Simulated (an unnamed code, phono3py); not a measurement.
## Phonon transport in BaO (Fm-3m)

How well does the lattice of BaO conduct heat?

What experiment has found for this phase:
- thermal conductivity 2.3 W/m/K near room temperature (given in “Combining the AFLOW GIBBS and Elastic Libraries to efficiently and robustly screen thermo-mechanical properties of solids”, 2017, arXiv:1611.05714)
- thermal conductivity 2.3 W/m/K near room temperature (given in “Predicting the lattice thermal conductivity of solids by solving the Boltzmann transport equation: AFLOW - AAPL an automated, accurate and efficient framework”, 2017, arXiv:1611.05481)

Method: DFT LDA, scalar-relativistic, plane waves, PAW, in the unnamed code.

The database entry behind the starting cell differs from later determinations by our own check (about 0.7 % short), so it need not match the best structure at ambient conditions.

**1. Set-up**

Symmetry: Fm-3m, No. 225, cubic system. The conventional cell has a = 5.500 Å, b = 5.500 Å, c = 5.500 Å, α = 90.00°, β = 90.00°, γ = 90.00°. Ba has 6 O at 2.75 Å nearest. Nearest to O lie 6 Ba at 2.75 Å. Farther neighbours and most contacts between anions are not listed.

As a file:

```cif
data_structure
_symmetry_space_group_name_H-M 'Fm-3m'
_symmetry_Int_Tables_number 225
_cell_length_a 5.5000
_cell_length_b 5.5000
_cell_length_c 5.5000
_cell_angle_alpha 90.000
_cell_angle_beta 90.000
_cell_angle_gamma 90.000
_cell_volume 166.38
loop_
_atom_site_label
_atom_site_type_symbol
_atom_site_symmetry_multiplicity
_atom_site_Wyckoff_symbol
_atom_site_fract_x
_atom_site_fract_y
_atom_site_fract_z
_atom_site_occupancy
Ba1 Ba 4 a 0.00000 0.00000 0.00000 1
O1 O 4 b 0.50000 0.00000 0.00000 1
```

**2. A first coarse run**

Before spending time, one coarse run tells the gap and the pressure of the starting cell.

Input file input.yaml:

```yaml
crystal:
  lattice:
    - [0.0, 2.75, 2.75]
    - [2.75, 0.0, 2.75]
    - [2.75, 2.75, 0.0]
  atoms:
    - { symbol: Ba, position: [0.0, 0.0, 0.0] }
    - { symbol: O, position: [0.5, 0.5, 0.5] }
kpoints:
  mp_grid: { grid: [6, 6, 6] }
hamiltonian:
  xc: lda
scf:
  occupations: { method: gaussian, width: 0.1 }
output:
  forces: true
  stress: true
  eigenvalues: true
```

Command:

```sh
> dft run input.yaml --threads 16 --pin off --max-ram 30720MiB --backend cpu --events-out ev --progress --plain --runs-dir out
```

Numbers of over 12 decimals in the logs are rounded to 6 here.

The program printed:

```text
Engine: dft, aarch64-unknown-linux-gnu
Pseudopotentials: kind: paw
Pseudopotential: Ba, paw, valence charge 10, recommended cutoff 420 eV (normal), Ba.paw
Pseudopotential: O, paw, valence charge 6, recommended cutoff 420 eV (normal), O.paw
Functional definition: SPW92
  exchange = slater_x
  correlation = pw_c
Crystal: 2 atoms, lattice volume = 41.594 Å³
Basis set: ecut = 420 eV, 869 PW (Γ)
Bands: 12, of which v1, the nominal top of the filled ones, is band 8 counted from 1 (7 counted from 0)
Symmetry: 48 space group operations
Space group: Fm-3m (ITA 225), of the structure as read, at distance tolerance 3.5e-5 Å
k-points: 16 of 216
Non-local potential: Ba, projectors of the file, l = 0: 3, l = 1: 2, l = 2: 2, l = 3: 2
Non-local potential: O, projectors of the file, l = 0: 2, l = 1: 2, l = 2: 1
PAW form: soft (Blöchl's): semilocal exchange-correlation on the pseudo side does not see the compensation charge
PAW frozen core: Ba, regenerated for the run's functional, and the local potential with it (the file was generated under x = pbe(κ = 0.804, μ = 0.219515), c = pbe(β = 0.066725))
PAW frozen core: O, regenerated for the run's functional, and the local potential with it (the file was generated under x = pbe(κ = 0.804, μ = 0.219515), c = pbe(β = 0.066725))
PAW one-centre angular grid: Ba, 194 points (default); XC on 64 Gauss nodes
PAW one-centre angular grid: O, 110 points (default); XC on 64 Gauss nodes
Initial density: superposition of atomic densities (neutral atoms: chi_scale 0, normalization atom), corrected by the library's trained network
Initial wavefunctions: pseudopotential atomic-orbital guess
Functional: x = slater, c = lda
SCF iter   1: F=—  HF=-6337.609120 eV  |F-HF|=—  |Δ(HF+E_count)|=         —  Δρ=1.44e-2  dr2=9.47e-2  ethr=1.77e-3  ⟨swp⟩=7.6  Hψ=1506  notcnv=0
preconditioner: auto → none  [insulator: Δε(μ)=1.575 eV  Ē_g=13.089 eV  σ=0.100 eV  W_gap=1.00  n_scr=14 (ndim 8)  ℏωp=21.5 eV  f_vac=0.000  D(μ)=0.00/eV (n_scr^D=0)  ε∞_Penn≈3.7]
SCF iter   2: F=—  HF=-6337.588525 eV  |F-HF|=—  |Δ(HF+E_count)|=   2.06e-2  Δρ=3.08e-3  dr2=4.63e-3  ethr=5.92e-4  ⟨swp⟩=2.4  Hψ=408  notcnv=0
SCF iter   3: F=—  HF=-6337.587663 eV  |F-HF|=—  |Δ(HF+E_count)|=   8.63e-4  Δρ=7.92e-4  dr2=9.85e-5  ethr=2.89e-5  ⟨swp⟩=2.0  Hψ=229  notcnv=0
SCF iter   4: F=—  HF=-6337.587639 eV  |F-HF|=—  |Δ(HF+E_count)|=   2.34e-5  Δρ=1.69e-4  dr2=1.09e-5  ethr=6.16e-7  ⟨swp⟩=2.0  Hψ=245  notcnv=0
iter 5 did not close the SCF: its close was put off for the readings that it lacked (scf_convergence_deferred on its scf_iter line)
SCF iter   5: F=-6337.587637 eV  HF=-6337.587637 eV  |F-HF|=1.74e-8  |Δ(HF+E_count)|=   2.21e-6  Δρ=1.04e-5  dr2=2.81e-8  ethr=6.84e-8  ⟨swp⟩=2.0  Hψ=264  notcnv=0
SCF iter   6: F=-6337.587637 eV  HF=-6337.587637 eV  |F-HF|=9.99e-9  |Δ(HF+E_count)|=   1.12e-9  Δρ=5.15e-6  dr2=1.13e-8  ethr=1.76e-10  ⟨swp⟩=3.6  Hψ=963  notcnv=0
SCF 1 converged in 6 iterations: F = -6337.587637 eV  dr2 = 1.13e-8
  greatest PAW one-centre occupation: 0.956 electrons in one spin orbital (limit 2), on the Ba atom at site 0 (counted from 0), in its partial waves of l = 0
SCF converged after 6 iterations
Free energy (F): -6337.587637 eV
Harris-Foulkes:  -6337.587637 eV  (|F-HF|=9.99e-9)
Internal energy: -6337.587637 eV  (E = F + TS)
E sigma→0 (E₀):  -6337.587637 eV
Fermi energy:    9.400663 eV
--- Per-component energies (eV) ---
  E_band       = -15.473321
  E_kinetic    = 343.881365
  E_local      = -554.709132  (includes V_loc(G=0)·N_el)
  E_nonlocal   = 110.042551
  E_hartree    = 195.755656
  E_xc         = -241.179270
  E_vxc        = -231.392898  (∫ρ·V_xc dr)
  E_paw        = -5204.325703  (= ΣΔE_a)
  E_vpaw       = -74.806701  (= ΣTr[D̂ρ^β])
  E_aug_tail   = 0.002448  (compensation charges beyond the density's cutoff)
  E_ewald      = -987.434990
  E_core_change = 0.379437  (= ΣΔE_core)
  E_smearing   = -0.000000  (= −TS)
  E_closure    = 0.000000  (closes the sum)
  Σ components = -6337.587637   (vs F -6337.587637, Δ=0.00e0)
--- Forces (eV/Å), atoms counted from 1 ---
  atom   1  Ba     0.00000000    -0.00000000    -0.00000000
  atom   2  O      0.00000000    -0.00000000    -0.00000000
  max |Σ_I F_I| component: 3.48e-29 eV/Å
--- Stress (GPa, compression-positive) ---
       -2.866977      -0.000000       0.000000
        0.000000      -2.866977       0.000000
       -0.000000       0.000000      -2.866977
  P = ⅓ Tr σ = -2.8670 GPa (-28.670 kbar)
--- Band table (eV; the first three rows and the last of 16) ---
  k-point 0: bands = [... 4 lower, -1.6661, 7.9576, 7.9576, 7.9576, 11.9328, 13.1557, 13.1557, 13.1557]
  k-point 1: bands = [... 4 lower, -1.6991, 7.4282, 7.6471, 7.6471, 12.7356, 13.1369, 13.6307, 13.6307]
  k-point 2: bands = [... 4 lower, -1.7629, 6.6589, 7.1163, 7.1163, 12.9497, 14.8312, 14.8312, 15.1498]
  k-point 15: bands = [... 4 lower, -1.8767, 7.2945, 8.1854, 8.3532, 11.5864, 14.4357, 15.2944, 17.7579]
```

Wall time 0.49 s (16 threads of Arm Neoverse N1, shared host); peak memory 0.32 GiB.

This step gave:

```
pressure          : -2.867 GPa
gap on the k-mesh : 1.827 eV
volume per atom   : 20.80 Å³
```

The start is under -2.9 GPa at this level and looks like an insulator or semiconductor on this mesh.

**3. Relaxation**

The vibrations must be taken about the equilibrium of this functional, not about the starting cell, so the structure is relaxed.

input.yaml, the sections that differ from step 2:

```yaml
kpoints:
  mp_grid: { grid: [8, 8, 8] }
scf:
  occupations: { method: gaussian, width: 0.02 }
output:
  forces: true
  stress: true
  eigenvalues: true
  write_density: true
  write_potential: true
  elf: true
  volumetric_format: npy
relax:
  adjacent_minimum: "off"
  f_tol: 0.005
  max_steps: 80
  cell: { stress_tol: 0.05 }
# crystal, hamiltonian: as in step 2
```

The program printed:

```text
[...]
Crystal: 2 atoms, lattice volume = 41.594 Å³
Basis set: ecut = 420 eV, 869 PW (Γ)
Bands: 12, of which v1, the nominal top of the filled ones, is band 8 counted from 1 (7 counted from 0)
Symmetry: 48 space group operations
[...]
k-points: 29 of 512
[...]
SCF iter   1: F=—  HF=-6337.609394 eV  |F-HF|=—  |Δ(HF+E_count)|=         —  Δρ=1.46e-2  dr2=9.67e-2  ethr=1.77e-3  ⟨swp⟩=8.8  Hψ=2938  notcnv=0
[...]
SCF iter   6: F=-6337.587885 eV  HF=-6337.587885 eV  |F-HF|=9.86e-9  |Δ(HF+E_count)|=   2.56e-8  Δρ=5.02e-6  dr2=1.10e-8  ethr=6.25e-10  ⟨swp⟩=8.4  Hψ=2203  notcnv=0
SCF 1 converged in 6 iterations: F = -6337.587885 eV  dr2 = 1.10e-8
[...]
relax step   1: F+E_penalty+E_count = -6337.58788527 eV  Δ(F+E_penalty+E_count) = +0.000e0 eV  max|allowed force component| = 1.390e-29 eV/Å  Δτ_max = 0.0000 Å  P = -2.868 GPa  Ω = 41.594 Å³  (6 SCF iters, dr2 threshold 1.00e-7 eV, accepted)
Crystal: 2 atoms, lattice volume = 37.250 Å³
Basis set: ecut = 420 eV, 725 PW (Γ)
[...]
iter 1 solved again at ethr=4.50e-5 eV; its pass at ethr=3.10e-3 eV (dr2=7.20e-3 eV) is discarded
[...]
SCF iter   6: F=-6337.545407 eV  HF=-6337.545407 eV  |F-HF|=6.37e-12  |Δ(HF+E_count)|=  1.44e-10  Δρ=1.89e-7  dr2=5.06e-12  ethr=6.60e-12  ⟨swp⟩=5.7  Hψ=1808  notcnv=0
SCF 2 converged in 6 iterations: F = -6337.545407 eV  dr2 = 5.06e-12
[...]
relax step   2: F+E_penalty+E_count = -6337.54540658 eV  Δ(F+E_penalty+E_count) = +4.248e-2 eV  max|allowed force component| = 9.351e-30 eV/Å  Δτ_max = 0.0000 Å  P = +7.859 GPa  Ω = 37.250 Å³  energy of the carried Pulay correction = +1.145e-2 eV  (6 SCF iters, dr2 threshold 2.00e-7 eV, rejected (line search))
Crystal: 2 atoms, lattice volume = 40.336 Å³
Basis set: ecut = 420 eV, 749 PW (Γ)
[...]
SCF iter   7: F=-6337.604002 eV  HF=-6337.604002 eV  |F-HF|=9.09e-13  |Δ(HF+E_count)|=  1.82e-12  Δρ=4.93e-8  dr2=7.96e-13  ethr=1.00e-12  ⟨swp⟩=5.5  Hψ=1390  notcnv=0
SCF 3 converged in 7 iterations: F = -6337.604002 eV  dr2 = 7.96e-13
relax step   3: F+E_penalty+E_count = -6337.60400195 eV  Δ(F+E_penalty+E_count) = -1.612e-2 eV  max|allowed force component| = 2.616e-29 eV/Å  Δτ_max = 0.0000 Å  P = -0.360 GPa  Ω = 40.336 Å³  energy of the carried Pulay correction = +3.189e-3 eV  (7 SCF iters, accepted)
[...]
relax step   4: F+E_penalty+E_count = -6337.60463621 eV  Δ(F+E_penalty+E_count) = -6.343e-4 eV  max|allowed force component| = 8.710e-30 eV/Å  Δτ_max = 0.0000 Å  P = +0.021 GPa  Ω = 40.162 Å³  energy of the carried Pulay correction = +3.639e-3 eV  (6 SCF iters, dr2 threshold 2.00e-7 eV, accepted)
[...]
relax step   5: F+E_penalty+E_count = -6337.60146194 eV  Δ(F+E_penalty+E_count) = +3.174e-3 eV  max|allowed force component| = 6.442e-30 eV/Å  Δτ_max = 0.0000 Å  P = -0.108 GPa  Ω = 40.162 Å³  stress off target by 1.08e-1 GPa  SCF on the basis re-selected at this cell (its energy is not comparable with the rows above)  (6 SCF iters)
[...]
relax step   6: F+E_penalty+E_count = -6337.60160236 eV  Δ(F+E_penalty+E_count) = -1.404e-4 eV  max|allowed force component| = 8.579e-30 eV/Å  Δτ_max = 0.0000 Å  P = -0.004 GPa  Ω = 40.115 Å³  energy of the carried Pulay correction = +1.237e-4 eV  (6 SCF iters, accepted)
[...]
SCF iter   8: F=-6337.601580 eV  HF=-6337.601580 eV  |F-HF|=2.73e-12  |Δ(HF+E_count)|=  1.82e-12  Δρ=1.05e-8  dr2=4.42e-14  ethr=1.00e-12  ⟨swp⟩=3.1  Hψ=1267  notcnv=0
SCF 7 converged in 8 iterations: F = -6337.601580 eV  dr2 = 4.42e-14
relax step   7: F+E_penalty+E_count = -6337.60157951 eV  Δ(F+E_penalty+E_count) = +2.284e-5 eV  max|allowed force component| = 4.898e-30 eV/Å  Δτ_max = 0.0000 Å  P = -0.006 GPa  Ω = 40.115 Å³  stress off target by 6.46e-3 GPa  SCF on the basis re-selected at this cell (its energy is not comparable with the rows above)  (8 SCF iters)
[...]
SCF converged after 8 iterations
Free energy (F): -6337.601580 eV
[...]
Internal energy: -6337.601580 eV  (E = F + TS)
E sigma→0 (E₀):  -6337.601580 eV
Fermi energy:    9.857302 eV
[...]
--- Stress (GPa, compression-positive) ---
       -0.006464      -0.000000      -0.000000
       -0.000000      -0.006464      -0.000000
       -0.000000      -0.000000      -0.006464
  P = ⅓ Tr σ = -0.0065 GPa (-0.065 kbar)
--- Band table (eV; the first three rows and the last of 29) ---
  k-point 0: bands = [... 4 lower, -1.0844, 8.3717, 8.3717, 8.3717, 12.6120, 13.6469, 13.6469, 13.6469]
  k-point 1: bands = [... 4 lower, -1.1050, 8.0343, 8.1710, 8.1710, 13.2287, 13.4451, 13.9282, 13.9282]
  k-point 2: bands = [... 4 lower, -1.1536, 7.4052, 7.7427, 7.7427, 13.2379, 14.7045, 14.7045, 14.8917]
  k-point 28: bands = [... 4 lower, -1.1424, 7.3782, 8.7447, 8.7447, 13.3937, 13.3937, 16.1633, 18.4343]
--- Relaxed structure (5 steps of the walk, 4 accepted, 2 SCFs on fresh bases) ---
  F+E_penalty+E_count = -6337.60157951 eV   max|allowed force component| = 4.898e-30 eV/Å   (the final SCF, on the basis selected at the relaxed cell)
  cell:  # Å, volume = 40.1147 Å³
    - [0, 2.717009, 2.717009]
    - [2.717009, 0, 2.717009]
    - [2.717009, 2.717009, 0]
  atoms:
    - { symbol: Ba, position: [0, 0, 0] }
    - { symbol: O, position: [0.5, 0.5, 0.5] }
```

It took 2.9 s on 16 threads; peak memory 0.38 GiB; 21 s of CPU time.

Step by step:

| step | energy less that of the first step (eV) | largest force component (eV/Å) | pressure (GPa) | volume (Å³) |
| --- | --- | --- | --- | --- |
| 1 | 0.0000 | 0.0000 | -2.87 | 41.59 |
| 2 | 0.0425 | 0.0000 | 7.86 | 37.25 |
| 3 | -0.0161 | 0.0000 | -0.36 | 40.34 |
| 4 | -0.0168 | 0.0000 | 0.02 | 40.16 |
| 5* | -0.0136 | 0.0000 | -0.11 | 40.16 |
| 6 | -0.0137 | 0.0000 | 0.00 | 40.11 |
| 7* | -0.0137 | 0.0000 | -0.01 | 40.11 |

Relaxation steps marked * repeat the geometry before them on a plane-wave basis chosen anew for their cell, so energy and pressure can jump there. Relaxation step 2 was tried and not accepted.

Forces are held to the 48 operations that the run works with; a distortion that breaks them can't arise in this run.

```
conventional cell, symmetrised  before  after  change
                         a (Å)   5.500  5.434  -1.2 %
                         b (Å)   5.500  5.434  -1.2 %
                         c (Å)   5.500  5.434  -1.2 %
              volume (Å³/atom)   20.80  20.06  -3.6 %
```

The relaxed structure:

```
Ba O
1.0
     0.00000    2.71701    2.71701
     2.71701    0.00000    2.71701
     2.71701    2.71701    0.00000
Ba O
1 1
Direct
  0.00000 0.00000 0.00000
  0.50000 0.50000 0.50000
```

Numbers from this step:

| Item | Value |
| --- | --- |
| pressure | -0.006464 GPa |
| gap on the k-mesh | 1.685 eV |
| volume per atom | 20.06 Å³ |

Electrostatic potential energy in the ac plane of the conventional cell at fractional y = 0.000, with atoms of Ba and O within 0.2 Å of it. With pseudopotentials it is smooth inside the atoms' cores, unlike the true potential.

Ten even steps from '0' (-34 eV) to '9' (13 eV), each cell a mean:
```
003799301798510
135899867999742
568999999999876
999999888899999
999987534689999
369984101369984
029973000158960
049973000258971
689985212479997
999998656789999
889999999999988
357899999999864
014899634899621
003798200698510
```
Columns run along a (5.4 Å; values clipped at the 3rd and 97th percentile), rows up along c (5.4 Å), edges of the conventional cell, whose origin can differ from the input's. Atoms in or near the plane, at fractional coordinates: Ba at (0.00, 0.00), Ba at (0.50, 0.50), O at (0.50, 0.00), O at (0.00, 0.50).

Valence density in the ac plane of the conventional cell at fractional y = 0.000, with atoms of Ba and O within 0.2 Å of it. It is the smooth field of the valence electrons, not physical close to the nuclei.

Ten steps, logarithmic in the rise over the least value, from '_' (0.1 e/Å³) to '@' (6.7 e/Å³), each cell a mean:
```
++**++--::==%%@@%%**--::++**++
****==::..--++****==::..--++**
++==::..__..::----::____..--==
::::..____..::----::______..::
==--::....--++++++==::....--==
%%**==::--++********==::--++##
@@%%++::==****--++**++----##@@
@@##==::--****++++**++::--**@@
**++--..::++******++--..::==**
--::..__..::==++==--..____::--
--::..____..::::::..______::--
++++--....::--====--....::==++
****++--::==**%%##++::::==****
==****==--++%%@@@@**----++**++
```
Columns run along a (5.4 Å), rows up along c (5.4 Å), edges of the conventional cell, whose origin can differ from the input's. Atoms in or near the plane, at fractional coordinates: Ba at (0.00, 0.00), Ba at (0.50, 0.50), O at (0.50, 0.00), O at (0.00, 0.50).

ELF in the ac plane of the conventional cell at fractional y = 0.000, with atoms of Ba and O within 0.2 Å of it. It is the smooth field of the valence electrons, not physical close to the nuclei.

Values, 14 rows by 15 columns, each cell a mean:
```
0.17 0.58 0.82 0.44 0.23 0.65 0.78 0.62 0.72 0.77 0.40 0.24 0.70 0.76 0.31
0.73 0.83 0.75 0.31 0.17 0.51 0.72 0.77 0.76 0.65 0.30 0.16 0.57 0.82 0.77
0.65 0.59 0.37 0.11 0.08 0.20 0.31 0.36 0.34 0.26 0.12 0.07 0.25 0.51 0.63
0.20 0.17 0.11 0.05 0.05 0.15 0.28 0.33 0.32 0.23 0.10 0.04 0.07 0.14 0.20
0.58 0.52 0.34 0.11 0.20 0.59 0.78 0.80 0.79 0.70 0.39 0.11 0.20 0.45 0.56
0.77 0.78 0.58 0.19 0.40 0.81 0.76 0.50 0.61 0.82 0.64 0.20 0.37 0.74 0.79
0.47 0.76 0.66 0.23 0.48 0.81 0.44 0.05 0.18 0.71 0.71 0.24 0.44 0.78 0.63
0.64 0.79 0.64 0.22 0.46 0.81 0.55 0.17 0.32 0.78 0.69 0.23 0.42 0.77 0.70
0.77 0.72 0.49 0.16 0.33 0.75 0.82 0.72 0.79 0.83 0.55 0.15 0.32 0.65 0.75
0.35 0.31 0.19 0.07 0.13 0.39 0.59 0.65 0.63 0.50 0.22 0.06 0.13 0.27 0.34
0.33 0.28 0.16 0.06 0.05 0.11 0.17 0.20 0.19 0.14 0.07 0.04 0.09 0.22 0.32
0.79 0.77 0.58 0.20 0.11 0.34 0.52 0.59 0.56 0.45 0.21 0.10 0.39 0.72 0.80
0.50 0.74 0.79 0.39 0.19 0.59 0.79 0.77 0.78 0.73 0.36 0.20 0.65 0.84 0.62
0.06 0.45 0.80 0.46 0.24 0.67 0.76 0.47 0.63 0.78 0.42 0.25 0.72 0.71 0.16
```
Columns run along a (5.4 Å), rows up along c (5.4 Å), edges of the conventional cell, whose origin can differ from the input's. Atoms in or near the plane, at fractional coordinates: Ba at (0.00, 0.00), Ba at (0.50, 0.50), O at (0.50, 0.00), O at (0.00, 0.50).

The relaxation ends with a pressure of -0.01 GPa.

**4. Tight relaxation**

The relaxation is repeated with tighter thresholds on force and stress, since phonons are sensitive to what is left; a change of mesh or smearing in the input moves the cell too.

Input file input.yaml:

```yaml
crystal:
  lattice:
    - [0.0, 2.7170090066, 2.7170090066]
    - [2.7170090066, 0.0, 2.7170090066]
    - [2.7170090066, 2.7170090066, 0.0]
  atoms:
    - { symbol: Ba, position: [0.0, 0.0, 0.0] }
    - { symbol: O, position: [0.5, 0.5, 0.5] }
kpoints:
  mp_grid: { grid: [9, 9, 9] }
hamiltonian:
  xc: lda
scf:
  occupations: { method: fixed }
output:
  forces: true
  stress: true
  eigenvalues: true
relax:
  adjacent_minimum: "off"
  f_tol: 0.001
  max_steps: 60
  cell: { stress_tol: 0.01 }
```

The program printed:

```text
[...]
Crystal: 2 atoms, lattice volume = 40.115 Å³
Basis set: ecut = 420 eV, 749 PW (Γ)
Bands: 12, of which v1, the nominal top of the filled ones, is band 8 counted from 1 (7 counted from 0)
Symmetry: 48 space group operations
[...]
k-points: 35 of 729
[...]
k-point 34: bands = [... 4 lower, -1.1641, 7.3916, 8.6161, 8.6924, 12.9381, 13.9963, 16.2477, 18.2098]
--- Relaxed structure (1 steps of the walk, 1 accepted, 1 SCFs on fresh bases) ---
[...]
cell:  # Å, volume = 40.1147 Å³
    - [0.0, 2.7170090066, 2.7170090066]
    - [2.7170090066, 0.0, 2.7170090066]
    - [2.7170090066, 2.7170090066, 0.0]
  atoms:
    - { symbol: Ba, position: [0.0, 0.0, 0.0] }
    - { symbol: O, position: [0.5, 0.5, 0.5] }
[key lines of the parts left out:]
SCF converged after 7 iterations
Free energy (F): -6337.601581 eV
Fermi energy:    8.977085 eV
P = ⅓ Tr σ = -0.0066 GPa (-0.066 kbar)
```

It took 1 s on 16 threads; peak memory 0.36 GiB.

Little changed from the start: no atom moved by 0.005 Å and no cell edge by 0.1 %.

Numbers from this step:

```
pressure          : -0.006598 GPa
gap on the k-mesh : 1.774 eV
```

The residual pressure is -0.0066 GPa, small enough for phonons.

(Part 1 of 3 ends here.)

[Logs are printed without paths, hosts, clocks, repeated set-up lines and the standing remarks that a program may print on its own settings, such as how far it seeks lower states.]

[Hosts, paths, dates, database ids (printed as entryN), source tags and the programs' standing remarks are cut or masked in the printed files.]

[A step with changed settings may run another functional than the one named; its input shows which.]
